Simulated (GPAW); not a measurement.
# Derivative discontinuity of the GLLB-SC gap of cubic SrTiO₃, estimated from a free-electron valence band

## Why I want this number

The GLLB-SC potential gives the gap of an insulator in two parts: a Kohn-Sham gap, read from the eigenvalues, and a derivative discontinuity $\Delta_x$, added afterwards. Anyone who takes a gap of SrTiO₃ from such a run, for a band offset or for the onset of absorption, relies on both. The eigenvalues can be looked at in a band plot, but the added term can't. I therefore want its size by hand, from the Kohn-Sham gap and the density of valence electrons.

## From the response potential to a jump

GLLB writes the response part of the exchange potential as a sum over filled states,

$$v_{\rm resp}(\mathbf r)=\sum_i K\sqrt{\varepsilon_r-\varepsilon_i}\;\frac{|\psi_i(\mathbf r)|^2}{n(\mathbf r)},$$

with the reference level $\varepsilon_r$ at the valence top. The constant $K$ is fixed on the uniform electron gas, where $v_{\rm resp}=k_F/2\pi$ in atomic units. There the average of $\sqrt{\varepsilon_F-\varepsilon}$ over the Fermi sphere is $3\pi k_F/(16\sqrt2)$, so

$$K=\frac{8\sqrt2}{3\pi^2}\quad\text{(atomic units)}.$$

When one electron is added, $\varepsilon_r$ moves up to the conduction bottom. A level at depth $d_i$ below the valence top then contributes $\sqrt{E_g^{KS}+d_i}$ instead of $\sqrt{d_i}$. The discontinuity is the expectation value of this jump in the lowest empty state $\psi_c$:

$$\Delta_x=K\sum_i w_i\left[\sqrt{E_g^{KS}+d_i}-\sqrt{d_i}\right],\qquad w_i=\int|\psi_c|^2\,\frac{|\psi_i|^2}{n(\mathbf r)}\,d^3r .$$

The weights add up to one, because the filled $|\psi_i|^2$ add up to $n(\mathbf r)$ at every point.

I don't have the orbitals by hand, so I make two approximations. All outer valence states get equal weight, and deeper shells get none. The levels are spread like a free-electron band of width $W$, with $g(d)\propto\sqrt{W-d}$. The bracket is largest at $d=0$, which gives the upper bound $\Delta^{\max}=K\sqrt{E_g^{KS}}$.

## The numbers

| quantity | symbol | value | unit | origin |
| --- | --- | --- | --- | --- |
| volume of the cell | $V$ | 59.56 | Å³ | from the cell |
| valence electrons in the cell: 1 Sr × 2 + 1 Ti × 4 + 3 O × 6 | $N$ | 24 | – | counted from the periodic table |
| origin of the cell | $\text{cell}$ | measured (diffraction) | – | structure |
| k-point mesh of the calculation | $\mathbf{k}$ | 6×6×6 | – | setting of the run |
| Kohn-Sham gap of the GLLB-SC potential on the mesh | $E_g^{KS}$ | 3.109 | eV | computed [1] |
| gap with PBE along the band path (indirect) | $E_g^0$ | 1.901 | eV | computed [2] |

[1] Computed: GPAW 26.7.0, DFT, GLLB-SC with its derivative discontinuity, plane waves, PAW.

[2] Computed: GPAW 26.7.0, DFT, PBE, plane waves, PAW.

Constants: $\hbar^2/2m_0$ = 3.81 eV Å²; $e^2/4\pi\varepsilon_0$ = 14.4 eV Å; $E_h$ = 27.211 eV.

The starting structure came from the Crystallography Open Database. The PBE gap is listed for orientation and doesn't enter the estimate.

The mean valence density is

$$n=\frac NV=\frac{24}{59.56\ \text{Å}^3}=0.4030\ \text{Å}^{-3}.$$

As a side check on the electron count, I work out the free-electron plasma energy:

$$\hbar\omega_p=\sqrt{8\pi n\,\frac{e^2}{4\pi\varepsilon_0}\,\frac{\hbar^2}{2m_0}}=\sqrt{8\pi\times0.4030\times14.400\times3.8100}\ \text{eV}=23.57\ \text{eV}.$$

That is a normal size for the valence electrons of a solid. Nothing below uses it.

In electronvolts the constant takes a factor $\sqrt{E_h}$, since it multiplies the root of an energy to give an energy:

$$K=\frac{8\sqrt2}{3\pi^2}\sqrt{27.211\ \text{eV}}=1.993\ \text{eV}^{1/2}.$$

The width of the band is

$$W=\frac{\hbar^2}{2m_0}(3\pi^2n)^{2/3}=3.8100\times(3\pi^2\times0.4030)^{2/3}\ \text{eV}=19.9\ \text{eV},$$

and the bound is

$$\Delta^{\max}=K\sqrt{E_g^{KS}}=1.993\times\sqrt{3.109}\ \text{eV}=3.51\ \text{eV}.$$

For the average I cut the band into six slices of depth, narrow near the top where $\sqrt d$ varies fastest. A slice from $aW$ to $bW$ holds the share $(1-a)^{3/2}-(1-b)^{3/2}$ of the states, and I take the jump at its middle.

valence band cut into six slices of depth: share of the states, (1 − a)^{3/2} − (1 − b)^{3/2} for a slice from aW to bW, and the jump at its middle (from W and E_g):

| slice (a to b) | depth d (eV) | share | √(E_g + d) − √d | product |
| --- | --- | --- | --- | --- |
| 0 to 0.04 | 0.398 | 0.0594 | 1.24 | 0.0738 |
| 0.04 to 0.12 | 1.59 | 0.115 | 0.906 | 0.104 |
| 0.12 to 0.25 | 3.68 | 0.176 | 0.687 | 0.121 |
| 0.25 to 0.45 | 6.96 | 0.242 | 0.535 | 0.129 |
| 0.45 to 0.7 | 11.4 | 0.244 | 0.432 | 0.105 |
| 0.7 to 1 | 16.9 | 0.164 | 0.362 | 0.0595 |

Adding the products before they are rounded gives $0.593\ \text{eV}^{1/2}$; the printed column gives one unit less in the last place, which doesn't change the next result:

$$\Delta_x=1.993\times0.593\ \text{eV}=1.18\ \text{eV}.$$

The fundamental gap and the ratio follow:

$$E_g^{QP}=3.109+1.18=4.289\ \text{eV},\qquad \frac{\Delta_x}{E_g^{KS}}=\frac{1.18}{3.109}=0.380.$$

| step | symbol | value | unit |
| --- | --- | --- | --- |
| valence-electron density | $n$ | 0.4030 | 1/Å³ |
| free-electron plasma energy | $\hbar\omega_p$ | 23.57 | eV |
| constant in eV^(1/2) | $K$ | 1.993 | eV^(1/2) |
| free-electron width of the valence band | $W$ | 19.9 | eV |
| bound | $\Delta^{\max}$ | 3.51 | eV |
| sum of the products | $\sum$ | 0.593 | eV^(1/2) |
| derivative discontinuity | $\Delta_x$ | 1.18 | eV |
| fundamental gap | $E_g^{QP}$ | 4.289 | eV |
| ratio to the Kohn-Sham gap | $\Delta_x/E_g^{KS}$ | 0.380 | – |

## Against the full calculation

| quantity | by hand | reference | unit | hand value less reference |
| --- | --- | --- | --- | --- |
| discontinuity, against the program's value from the true orbitals | 1.18 | 0.812 (a) | eV | +0.368 (+45 %) |
| gap, against the program's sum | 4.289 | 3.920 (a) | eV | +0.37 (+9.4 %) |

(a) Full calculation, as in [1].

The reference is the program's own GLLB-SC discontinuity, computed with the true orbitals. My estimate has the right order of magnitude and is 45 % too high. The closer agreement of the total gap is no second success: both sums contain the same Kohn-Sham gap, and the miss in electronvolts is the same.

The free-electron spread of levels can't be the cause, because it errs the other way. Of the 24 electrons, 18 fill the oxygen 2p bands, which in oxides of this kind are roughly 5 eV wide. My band puts only about a third of its states so close to the top. If I put those 18 at a depth of about 2.5 eV and the six oxygen 2s electrons at roughly 17 eV, with the weights still equal, $\Delta_x$ comes to roughly 1.4 eV, which is more, not less.

That leaves the weights. The lowest empty state of SrTiO₃ is a titanium 3d state, while the valence top is oxygen 2p. The 3d state occupies much the same region as the filled titanium 3s and 3p shells, which I left out. These lie a few tens of eV down, where the bracket is close to $E_g^{KS}/(2\sqrt d)$, or roughly $0.25\ \text{eV}^{1/2}$. If about six tenths of the weight sat there, $\Delta_x$ would come down to roughly 0.8 to 0.9 eV. The sign of this effect is argued; the share is my conjecture, since I haven't used the actual weights.

## What the miss says about SrTiO₃

The gap separates states on different atoms. An added electron goes to titanium, where much of the density it meets belongs to deep shells that respond weakly to the shift of $\varepsilon_r$. An estimate that treats all outer electrons alike misses this, and I would expect it to run high in other oxides with an empty d shell at the conduction bottom.

So the discontinuity is about 1 eV: 1.18 eV by hand and 0.812 eV from the orbitals. Neither is a measured quantity. Both keep only the exchange part, which correlation would reduce. The calculation also lacks zero-point motion and excitons, both of which lower the absorption edge. The estimate supports the size of the program's added term, but not the accuracy of the total gap.

Wall times in the study that this comes from, which may hold more runs than are used here (GPAW, SrTiO3, 5 atoms, cutoff 600 eV), all on 4 MPI ranks of Arm Neoverse V1, shared host:

| run | level | k-mesh | bands | screening cutoff | frequencies | wall time |
| --- | --- | --- | --- | --- | --- | --- |
| SCF | PBE | 6×6×6 | – | – | – | 11 s |
| bands | PBE | – | – | – | – | 14 s |
| states at fixed density | PBE | 4×4×4 | 895 | – | – | 43 s |
| G0W0 | PBE | 4×4×4 | 145 | 105 eV | plasmon pole | 64 s |
| G0W0 | PBE | 4×4×4 | 411 | 210 eV | plasmon pole | 6.8 min |
| SCF | GLLB-SC | 6×6×6 | – | – | – | 15 s |
| G0W0 | PBE | 4×4×4 | 411 | 210 eV | full frequency | 17 min |
| states at fixed density | PBE | 6×6×6 | 155 | – | – | 54 s |
| G0W0 | PBE | 6×6×6 | 145 | 105 eV | plasmon pole | 5.1 min |

Each time is that of one step. Some steps read the files of earlier runs, which need not all be listed here.
